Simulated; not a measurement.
# NaNiO2: parallel and opposed starts

Aim: find out whether NaNiO2 carries moments, and which collinear order costs least.

Calculated with an electronic-structure code; LDA with U = 3.6 eV on Ni d; plane-wave spin-polarised DFT, collinear, default PAW files, self-consistent single point.

## 1. The starting structure

The structure is trigonal, space group R-3m (No. 166). Conventional cell: a = 2.945 Å, b = 2.945 Å, c = 15.519 Å, α = 90.00°, β = 90.00°, γ = 120.00°. Nearest to Na lie 6 O at 2.33 Å. Nearest to Ni lie 6 O at 1.97 Å. Nearest to O lie 3 Ni at 1.97 Å and 3 Na at 2.33 Å. Farther neighbours and most contacts between anions are not listed.

## 2. Run 1 (ferro +)

The first start has every moment pointing the same way.

The input, input.yaml:

```yaml
crystal:
  lattice:
    - [1.4725919176, 0.85020134, 5.1728483878]
    - [-1.4725919176, 0.85020134, 5.1728483878]
    - [0.0, -1.70040268, 5.1728483878]
  atoms:
    - { symbol: Na, position: [0.5, 0.5, 0.5] }
    - { symbol: Ni, position: [0.0, 0.0, 0.0], spin: 2.0 }
    - { symbol: O, position: [0.26896567, 0.26896567, 0.26896567] }
    - { symbol: O, position: [0.73103433, 0.73103433, 0.73103433] }
magnetization:
  spin_polarized: true
kpoints:
  mp_grid: { grid: [10, 10, 10] }
hamiltonian:
  xc: lda
  hubbard: { sites: [{ species: Ni, l: d, u_eff: 3.6 }] }
scf:
  occupations: { method: fermi_dirac, width: 0.1 }
checkpoint:
  write: ground.run
  compress: false
  write_wavefunctions: false
  write_every: 100000
```

Started as:

```
$ dft run input.yaml --threads 2 --pin off --max-ram 5120MiB --backend cpu --events-out ev --progress --plain --runs-dir out
```

Numbers of over 12 decimals in the logs are rounded to 6 here.

Log:

```text
basis.fft_grid_basis auto: the FFT boxes are laid along the combinations [[1, 0, -1], [0, 1, -1], [0, 0, 1]] of the cell's own vectors, 2.945, 2.945 and 5.445 Å long. The dense box has 20×20×40 points. Along the cell's own vectors, as sized, it would have 40×40×40, 4.00 times as many. Of the 12 symmetry operations that the crystal satisfies within crystal.symmetry.tolerance (time reversal apart; of a slab, those that [...]
Na: projections on atomic orbitals take those of the free atom [He] 2s2 2p6 3s1, of charge +0.00 (hamiltonian.pseudopotentials.projection_atoms); the dataset's partial waves leave at most 1.8e-8 of an orbital's norm unspanned inside its sphere
Ni: projections on atomic orbitals take those of the free atom [Ne] 3s2 3p6 3d8 4s2, of charge +0.00 (hamiltonian.pseudopotentials.projection_atoms); the dataset's partial waves leave at most 1.6e-6 of an orbital's norm unspanned inside its sphere
O: projections on atomic orbitals take those of the free atom [He] 2s2 2p4, of charge +0.00 (hamiltonian.pseudopotentials.projection_atoms); the dataset's partial waves leave at most 1.9e-8 of an orbital's norm unspanned inside its sphere
Engine: dft, aarch64-unknown-linux-gnu
Pseudopotentials: kind: paw
Pseudopotential: Na, paw, valence charge 9, recommended cutoff 420 eV (normal), Na.paw
Pseudopotential: Ni, paw, valence charge 18, recommended cutoff 420 eV (normal), Ni.paw
Pseudopotential: O, paw, valence charge 6, recommended cutoff 420 eV (normal), O.paw
Functional definition: SPW92
  exchange = slater_x
  correlation = pw_c
Crystal: 4 atoms, lattice volume = 38.858 Å³
Basis set: ecut = 420 eV, 755 PW (Γ), FFT grids on a1−a3, a2−a3, a3
Bands: 25, of which v1, the nominal top of the filled ones, is band 20 counted from 1 (19 counted from 0)
Symmetry: 12 space group operations
Space group: R-3m (ITA 166), of the structure as read, at distance tolerance 3.4e-5 Å
Magnetic group: BNS 166.97 (UNI 1327), of the structure as read, at distance tolerance 3.4e-5 Å
k-points: 116 of 1000
Non-local potential: Na, projectors of the file, l = 0: 3, l = 1: 2, l = 2: 1
Non-local potential: Ni, projectors of the file, l = 0: 3, l = 1: 2, l = 2: 3, l = 3: 1
Non-local potential: O, projectors of the file, l = 0: 2, l = 1: 2, l = 2: 1
PAW form: soft (Blöchl's): semilocal exchange-correlation on the pseudo side does not see the compensation charge
PAW frozen core: Na, regenerated for the run's functional, and the local potential with it (the file was generated under x = pbe(κ = 0.804, μ = 0.219515), c = pbe(β = 0.066725))
PAW frozen core: Ni, regenerated for the run's functional, and the local potential with it (the file was generated under x = pbe(κ = 0.804, μ = 0.219515), c = pbe(β = 0.066725))
PAW frozen core: O, regenerated for the run's functional, and the local potential with it (the file was generated under x = pbe(κ = 0.804, μ = 0.219515), c = pbe(β = 0.066725))
PAW one-centre angular grid: Na, 110 points (default); XC on 64 Gauss nodes
PAW one-centre angular grid: Ni, 590 points (default); XC on 64 Gauss nodes
PAW one-centre angular grid: O, 110 points (default); XC on 64 Gauss nodes
Initial density: superposition of atomic densities (chi_scale 0.1, normalization cell, long waves kept (reshape's long-wave potential 0.11 eV rms))
Starting moments: Σ|m| = 2 μB on 1 of 4 sites
Initial wavefunctions: pseudopotential atomic-orbital guess
Functional: x = slater, c = lda
SCF iter   1: F=—  HF=-8351.197888 eV  |F-HF|=—  |Δ(HF+E_count)|=         —  Δρ=2.46e-1 (↑7.14e-2 ↓2.46e-1)  dr2=2.62e1  dr2_m=3.69e0  M=0.895 μB ∫|m|=0.911 μB  β_m=0.30  ethr=3.10e-3  ⟨swp⟩=5.4  Hψ=21700  notcnv=0
preconditioner: auto → Kerker (q_TF=auto, 2.730 Å⁻¹)  [metal: Δε(μ)=0.008 eV  Ē_g=17.740 eV  σ=0.100 eV  W_gap=0.02  n_scr=16 (ndim 8)  ℏωp=32.1 eV  f_vac=0.000  D(μ)=2.07/eV (n_scr^D=22)]
spin=Collinear: Kerker preconditioning applied to the charge; magnetization (m = ρ↑ − ρ↓) channel mixes plain (no charge-response kernel on spin).
SCF iter   2: F=—  HF=-8348.364868 eV  |F-HF|=—  |Δ(HF+E_count)|=    2.83e0  Δρ=6.81e-2 (↑6.81e-2 ↓5.09e-2)  dr2=1.84e0  dr2_m=4.02e-1  M=1.107 μB ∫|m|=1.142 μB  β_m=0.30  ethr=3.10e-3  ⟨swp⟩=3.1  Hψ=14603  notcnv=0
SCF iter   3: F=—  HF=-8348.400411 eV  |F-HF|=—  |Δ(HF+E_count)|=   3.55e-2  Δρ=4.54e-2 (↑3.44e-2 ↓4.54e-2)  dr2=6.68e-1  dr2_m=3.15e-1  M=1.001 μB ∫|m|=1.060 μB  β_m=0.30  ethr=3.10e-3  ⟨swp⟩=2.8  Hψ=11748  notcnv=0
SCF iter   4: F=—  HF=-8348.444818 eV  |F-HF|=—  |Δ(HF+E_count)|=   4.44e-2  Δρ=2.11e-2 (↑2.03e-2 ↓2.11e-2)  dr2=1.35e-1  dr2_m=1.28e-1  M=1.001 μB ∫|m|=1.077 μB  β_m=1.00  ethr=1.71e-3  ⟨swp⟩=2.8  Hψ=12245  notcnv=0
SCF iter   5: F=—  HF=-8348.526329 eV  |F-HF|=—  |Δ(HF+E_count)|=   8.15e-2  Δρ=1.53e-2 (↑1.19e-2 ↓1.53e-2)  dr2=3.09e-1  dr2_m=1.49e-3  M=1.000 μB ∫|m|=1.103 μB  β_m=1.00  ethr=3.46e-4  ⟨swp⟩=2.2  Hψ=11879  notcnv=0
SCF iter   6: F=—  HF=-8348.553564 eV  |F-HF|=—  |Δ(HF+E_count)|=   2.72e-2  Δρ=5.54e-3 (↑5.36e-3 ↓5.54e-3)  dr2=3.77e-2  dr2_m=7.26e-5  M=1.000 μB ∫|m|=1.103 μB  β_m=0.30  ethr=3.46e-4  ⟨swp⟩=2.2  Hψ=9122  notcnv=0
SCF iter   7: F=—  HF=-8348.572987 eV  |F-HF|=—  |Δ(HF+E_count)|=   1.94e-2  Δρ=8.25e-3 (↑6.54e-3 ↓8.25e-3)  dr2=5.13e-2  dr2_m=3.60e-4  M=1.000 μB ∫|m|=1.097 μB  β_m=0.30  ethr=9.67e-5  ⟨swp⟩=2.1  Hψ=10715  notcnv=0
Mixer restart at iter 7: flushing history
spin-set hold released at iteration 7 (site moments contracting): the magnetisation degrees of freedom join the quasi-Newton model from the next iteration; the mixer history was flushed
SCF iter   8: F=—  HF=-8348.585663 eV  |F-HF|=—  |Δ(HF+E_count)|=   1.27e-2  Δρ=1.92e-3 (↑1.75e-3 ↓1.92e-3)  dr2=2.67e-3  dr2_m=5.57e-5  M=1.000 μB ∫|m|=1.106 μB  β_m=0.42  ethr=9.67e-5  ⟨swp⟩=2.1  Hψ=7108  notcnv=0
SCF iter   9: F=—  HF=-8348.597847 eV  |F-HF|=—  |Δ(HF+E_count)|=   1.22e-2  Δρ=2.71e-3 (↑2.71e-3 ↓2.16e-3)  dr2=5.09e-3  dr2_m=9.95e-5  M=1.000 μB ∫|m|=1.111 μB  β_m=0.58  ethr=6.85e-6  ⟨swp⟩=2.0  Hψ=10479  notcnv=0
[...]
SCF 1 converged in 17 iterations: F = -8348.603410 eV  dr2 = 2.09e-9
  greatest PAW one-centre occupation: 1.002 electrons in one spin orbital (limit 2), on the Ni atom at site 1 (counted from 0), in its partial waves of l = 1
Symmetry: 4 space group operations
k-points: 282 of 1000
Initial density: read from a saved state, or passed on in memory by an earlier SCF of this step, an earlier step, the calling program or the single point that the run made first
Starting moments: Σ|m| = 2 μB on 1 of 4 sites; this step starts from the density that it was given
[...]
preconditioner: auto → Kerker (q_TF=auto, 2.730 Å⁻¹)  [metal: Δε(μ)=0.009 eV  Ē_g=17.078 eV  σ=0.100 eV  W_gap=0.02  n_scr=16 (ndim 8)  ℏωp=32.1 eV  f_vac=0.056  D(μ)=1.27/eV (n_scr^D=4)]
spin=Collinear: Kerker preconditioning applied to the charge; magnetization (m = ρ↑ − ρ↓) channel mixes plain (no charge-response kernel on spin).
[...]
SCF 2 converged in 7 iterations: F = -8348.603410 eV  dr2 = 8.89e-9
[...]
preconditioner: auto → Kerker (q_TF=auto, 2.730 Å⁻¹)  [metal: Δε(μ)=0.001 eV  Ē_g=17.080 eV  σ=0.100 eV  W_gap=0.00  n_scr=16 (ndim 8)  ℏωp=32.1 eV  f_vac=0.056  D(μ)=1.31/eV (n_scr^D=4)]
spin=Collinear: Kerker preconditioning applied to the charge; magnetization (m = ρ↑ − ρ↓) channel mixes plain (no charge-response kernel on spin).
[...]
SCF 3 converged in 6 iterations: F = -8348.603410 eV  dr2 = 1.58e-8
[...]
preconditioner: auto → Kerker (q_TF=auto, 2.730 Å⁻¹)  [metal: Δε(μ)=0.000 eV  Ē_g=16.811 eV  σ=0.100 eV  W_gap=0.00  n_scr=16 (ndim 8)  ℏωp=32.1 eV  f_vac=0.056  D(μ)=3.84/eV (n_scr^D=42)]
spin=Collinear: Kerker preconditioning applied to the charge; magnetization (m = ρ↑ − ρ↓) channel mixes plain (no charge-response kernel on spin).
[...]
SCF 4 converged in 7 iterations: F = -8348.603410 eV  dr2 = 3.26e-10
an SCF from another whole filling of 1 corrected shell (2 electrons), with 8 of the crystal's symmetry operations given up (282 k-points in place of 116), reached no lower state that the run goes on to. This is no proof of a minimum. Whole fillings of corrected shells: 3 of 3 tried, 0 with no close
Symmetry: 1 space group operations
k-points: 504 of 1000 (time reversal used)
[...]
preconditioner: auto → Kerker (q_TF=auto, 2.730 Å⁻¹)  [metal: Δε(μ)=0.008 eV  Ē_g=17.740 eV  σ=0.100 eV  W_gap=0.02  n_scr=16 (ndim 8)  ℏωp=32.1 eV  f_vac=0.000  D(μ)=2.08/eV (n_scr^D=22)]
spin=Collinear: Kerker preconditioning applied to the charge; magnetization (m = ρ↑ − ρ↓) channel mixes plain (no charge-response kernel on spin).
[...]
SCF iter   8: F=—  HF=-8348.603633 eV  |F-HF|=—  |Δ(HF+E_count)|=   9.22e-1  Δρ=8.09e-4 (↑5.32e-4 ↓8.09e-4)  dr2=7.08e-4  dr2_m=3.32e-5  M=1.000 μB ∫|m|=1.142 μB  β_m=0.86  ethr=1.28e-4  ⟨swp⟩=1.0  Hψ=29139  notcnv=0
SCF iter   9: F=—  HF=-8348.603518 eV  |F-HF|=—  |Δ(HF+E_count)|=   1.15e-4  Δρ=4.13e-4 (↑4.13e-4 ↓3.30e-4)  dr2=3.74e-4  dr2_m=1.25e-5  M=1.000 μB ∫|m|=1.141 μB  β_m=0.87  ethr=1.81e-6  ⟨swp⟩=2.1  Hψ=39165  notcnv=0
SCF iter  10: F=—  HF=-8348.603476 eV  |F-HF|=—  |Δ(HF+E_count)|=   4.26e-5  Δρ=5.12e-4 (↑2.91e-4 ↓5.12e-4)  dr2=2.21e-4  dr2_m=6.86e-6  M=1.000 μB ∫|m|=1.140 μB  β_m=0.93  ethr=9.60e-7  ⟨swp⟩=2.0  Hψ=34799  notcnv=0
SCF iter  11: F=—  HF=-8348.603553 eV  |F-HF|=—  |Δ(HF+E_count)|=   7.76e-5  Δρ=9.39e-4 (↑8.63e-4 ↓9.39e-4)  dr2=9.44e-4  dr2_m=1.39e-6  M=1.000 μB ∫|m|=1.140 μB  β_m=0.46  ethr=5.67e-7  ⟨swp⟩=2.0  Hψ=45144  notcnv=0  recentre
SCF iter  12: F=—  HF=-8348.603420 eV  |F-HF|=—  |Δ(HF+E_count)|=   1.34e-4  Δρ=9.51e-5 (↑7.77e-5 ↓9.51e-5)  dr2=2.47e-5  dr2_m=6.01e-7  M=1.000 μB ∫|m|=1.139 μB  β_m=0.70  ethr=5.67e-7  ⟨swp⟩=2.0  Hψ=43957  notcnv=0
SCF iter  13: F=—  HF=-8348.603411 eV  |F-HF|=—  |Δ(HF+E_count)|=   8.49e-6  Δρ=6.42e-5 (↑6.13e-5 ↓6.42e-5)  dr2=5.80e-6  dr2_m=1.44e-7  M=1.000 μB ∫|m|=1.138 μB  β_m=0.61  ethr=6.32e-8  ⟨swp⟩=2.0  Hψ=34918  notcnv=0
SCF iter  14: F=—  HF=-8348.603410 eV  |F-HF|=—  |Δ(HF+E_count)|=   7.40e-7  Δρ=3.23e-5 (↑1.35e-5 ↓3.23e-5)  dr2=7.88e-7  dr2_m=5.89e-8  M=1.000 μB ∫|m|=1.138 μB  β_m=0.80  ethr=1.49e-8  ⟨swp⟩=1.0  Hψ=25215  notcnv=0
iter 15 did not close the SCF: its close was put off for a magnetic moment that had not settled (scf_convergence_deferred on its scf_iter line)
SCF iter  15: F=-8348.603410 eV  HF=-8348.603410 eV  |F-HF|=4.63e-9  |Δ(HF+E_count)|=   9.87e-8  Δρ=6.68e-6 (↑4.84e-6 ↓6.68e-6)  dr2=1.45e-8  dr2_m=9.44e-9  M=1.000 μB ∫|m|=1.138 μB  β_m=0.90  ethr=2.56e-10  ⟨swp⟩=1.9  Hψ=65885  notcnv=0
SCF iter  16: F=-8348.603410 eV  HF=-8348.603410 eV  |F-HF|=4.12e-8  |Δ(HF+E_count)|=   1.60e-8  Δρ=6.99e-6 (↑6.61e-6 ↓6.99e-6)  dr2=4.58e-8  dr2_m=9.51e-10  M=1.000 μB ∫|m|=1.138 μB  ethr=3.71e-11  ⟨swp⟩=1.0  Hψ=72304  notcnv=0
SCF 5 converged in 16 iterations: F = -8348.603410 eV  dr2 = 4.58e-8
an SCF from ferromagnetic starting moments (0.00, 2.00, 0.00, 0.00 Bohr magnetons, atom by atom) closed no lower than the state that the run had reached (+0.00 meV in free energy), which stands; the SCF set out from the atoms and, under a Hubbard term, can stand on another filling of the shells than the run's state, so that by this SCF it is not known whether that order lies lower
SCF converged after 17 iterations
Magnetization: 1.0000 μB (20.0000 up, 19.0000 down)
Absolute magnetization: 1.1406 μB (∫|ρ↑−ρ↓|, with the PAW one-centre terms)
Spin contamination: 0.0902 ħ² per cell (⟨S²⟩ above its minimum at these occupations)
Per-site moments (μB) at R_I (Å): [(0.00593939, 0.959595), (0.965298, 0.813489), (-0.0052521, 0.813489), (-0.0052521, 0.813489)]
Free energy (F): -8348.603410 eV
Harris-Foulkes:  -8348.603410 eV  (|F-HF|=1.62e-9)
Internal energy: -8348.538907 eV  (E = F + TS)
E sigma→0 (E₀):  -8348.571159 eV
Entropy (-TS):   -0.064503 eV (-16.126 meV/atom)
Fermi energy:    9.401930 eV
--- Per-component energies (eV) ---
  E_band       = -591.193261
  E_kinetic    = 746.225770
  E_local      = -6222.453154  (includes V_loc(G=0)·N_el)
  E_nonlocal   = 854.154066
  E_hartree    = 2508.729154
  E_xc         = -267.162064
  E_vxc        = -344.852913  (∫ρ·V_xc dr)
  E_hubbard    = 1.402959  (on-site DFT+U / exact-exchange correction)
  E_vhub       = -12.134103  (the Hubbard potential's part of the band-sum identity)
  E_paw        = -2096.863065  (= ΣΔE_a)
  E_vpaw       = -629.600472  (= ΣTr[D̂ρ^β])
  E_aug_tail   = 0.005506  (compensation charges beyond the density's cutoff)
  E_ewald      = -3873.346932
  E_core_change = 0.768853  (= ΣΔE_core)
  E_smearing   = -0.064503  (= −TS)
  E_closure    = 0.000000  (closes the sum)
  Σ components = -8348.603410   (vs F -8348.603410, Δ=0.00e0)
Occupation matrices written to <dir>
```

It took 4.4 min on 2 threads of Arm Neoverse V2, shared host; peak memory 1.6 GiB.

In the SCF lines HF is the Harris–Foulkes energy and dr2 the Hartree energy of the density residual, in eV; the loop may stop once dr2 is under the threshold and the program's other checks hold. Hψ counts applications of the Hamiltonian.

Site moment by atom:

```csv
atom,site moment (μB)
Na1,0.006
Ni2,0.965
O3,-0.005
O4,-0.005
```

The run ends ferromagnetic, with moments up to 0.965 μB.

## 3. Start 2: antiferro q=(1/2,1/2,1/2) +−

Wavevectors q are in fractions of the reciprocal vectors of the first cell as typed.

Now an order with opposed moments, at the same cutoff and smearing.

To compare like with like, the orbital state of the lowest run so far is carried over.

The cell is doubled to 8 atoms to hold this order.

The input, input.yaml:

```yaml
crystal:
  lattice:
    - [2.9451838352, 1.70040268, 10.3456967756]
    - [0.0, 1.70040268, 10.3456967756]
    - [1.4725919176, -0.85020134, 10.3456967756]
  atoms:
    - { symbol: Na, position: [0.75, 0.5, 0.5] }
    - { symbol: Na, position: [0.25, 0.5, 0.5] }
    - { symbol: Ni, position: [0.0, 0.0, 0.0], spin: 2.0 }
    - { symbol: Ni, position: [0.5, 0.0, 0.0], spin: -2.0 }
    - { symbol: O, position: [0.865517165, 0.26896567, 0.26896567] }
    - { symbol: O, position: [0.365517165, 0.26896567, 0.26896567] }
    - { symbol: O, position: [0.634482835, 0.73103433, 0.73103433] }
    - { symbol: O, position: [0.134482835, 0.73103433, 0.73103433] }
magnetization:
  spin_polarized: true
kpoints:
  mp_grid: { grid: [5, 10, 10] }
hamiltonian:
  xc: lda
  hubbard:
    occupation_matrices:
      a1_more:
        matrix:
          - [0.9935, 0.0, 0.0, 0.0, 0.0]
          - [0.0, 0.8839, 0.0, 0.0, 0.0782]
          - [0.0, 0.0, 0.8839, 0.0782, 0.0]
          - [0.0, 0.0, 0.0782, 0.9356, 0.0]
          - [0.0, 0.0782, 0.0, 0.0, 0.9356]
      a1_less:
        matrix:
          - [0.9919, 0.0, 0.0, 0.0, 0.0]
          - [0.0, 0.6004, 0.0, 0.0, 0.3176]
          - [0.0, 0.0, 0.6004, 0.3176, 0.0]
          - [0.0, 0.0, 0.3176, 0.7372, 0.0]
          - [0.0, 0.3176, 0.0, 0.0, 0.7372]
    sites:
      - { site: 2, l: d, u_eff: 3.6, starting_ns: [{ spin: up, occupation_matrix: a1_more }, { spin: down, occupation_matrix: a1_less }] }
      - { site: 3, l: d, u_eff: 3.6, starting_ns: [{ spin: up, occupation_matrix: a1_less }, { spin: down, occupation_matrix: a1_more }] }
scf:
  occupations: { method: fermi_dirac, width: 0.1 }
  lower_state_search: "off"
checkpoint:
  write: ground.run
  compress: false
  write_wavefunctions: false
  write_every: 100000
```

Log:

```text
[...]
Crystal: 8 atoms, lattice volume = 77.717 Å³
Basis set: ecut = 420 eV, 1493 PW (Γ), FFT grids on a1−a3, a2−a3, a3
Bands: 50, of which v1, the nominal top of the filled ones, is band 39 counted from 1 (38 counted from 0)
Symmetry: 12 space group operations
[...]
k-points: 58 of 500
[...]
Starting moments: Σ|m| = 4 μB on 2 of 8 sites
Starting magnetic order: antiferromagnet; a translation exchanges its spin sublattices: spin-degenerate at every k-point
[...]
SCF iter   1: F=—  HF=-16703.195166 eV  |F-HF|=—  |Δ(HF+E_count)|=         —  Δρ=1.62e-1 (↑1.62e-1 ↓1.62e-1)  dr2=4.18e1  dr2_m=5.80e0  M=0.000 μB ∫|m|=1.866 μB  β_m=0.30  ethr=3.10e-3  ⟨swp⟩=5.6  Hψ=9865  notcnv=0  defer=47
[...]
SCF iter  19: F=-16697.199107 eV  HF=-16697.199107 eV  |F-HF|=6.51e-9  |Δ(HF+E_count)|=   1.07e-8  Δρ=1.37e-6 (↑1.37e-6 ↓1.37e-6)  dr2=6.05e-9  dr2_m=1.53e-10  M=0.000 μB ∫|m|=2.259 μB  ethr=4.27e-11  ⟨swp⟩=1.0  Hψ=7450  notcnv=0
SCF 1 converged in 19 iterations: F = -16697.199107 eV  dr2 = 6.05e-9
[...]
SCF converged after 19 iterations
an eigenvalue changed by more than its tolerance at an iteration that met the thresholds in force, so the SCF went on 1 time: the last check found none over its tolerance
Magnetization: 0.0000 μB (39.0000 up, 39.0000 down)
Absolute magnetization: 2.2650 μB (∫|ρ↑−ρ↓|, with the PAW one-centre terms)
[...]
Per-site moments (μB) at R_I (Å): [(0, 0.959595), (-2.7001418703750057e-16, 0.959595), (0.959463, 0.813489), (-0.959463, 0.813489), (0.00489212, 0.813489), (-0.00489212, 0.813489), (-0.00489212, 0.813489), (0.00489212, 0.813489)]
Free energy (F): -16697.199107 eV
[...]
Internal energy: -16697.066453 eV  (E = F + TS)
E sigma→0 (E₀):  -16697.132780 eV
Entropy (-TS):   -0.132654 eV (-16.582 meV/atom)
Fermi energy:    9.391628 eV
[...]
--- Specified on-site occupations, and those of the state reported ---
  electrons in the specified blocks: 16.5992 specified, 16.6013 found
  site 3 (l=d) ↑: largest change of an orbital's occupation 0.0021; electrons 3.6671 specified, 3.6705 found; spectral distance 0.0025
  site 2 (l=d) ↓: largest change of an orbital's occupation 0.0021; electrons 3.6671 specified, 3.6705 found; spectral distance 0.0025
[...]
Occupation matrices written to <dir>
```

Wall time 13 s (2 threads); peak memory 0.59 GiB; 24 s of CPU time.

Site moment by atom:

```csv
atom,site moment (μB)
Na1,0.000
Na2,0.000
Ni3,0.959
Ni4,-0.959
O5,0.005
O6,-0.005
O7,-0.005
O8,0.005
```

The run ends antiferromagnetic, with moments up to 0.959 μB, 0.964 meV an atom above the first run in free energy.

(Continued in part 2 of 2.)

[Logs and program files are shortened in this print: banners, set-up blocks, solver, clock and traceback lines can be left out without a mark of their own.]

[Logs are printed without paths, hosts, clocks, repeated set-up lines and the standing remarks that a program may print on its own settings, such as how far it seeks lower states.]

[Hosts, paths, dates, database ids (printed as entryN), source tags and the programs' standing remarks are cut or masked in the printed files.]

[Where a cell is said to come from a database of computed structures, the database is the Materials Project.]
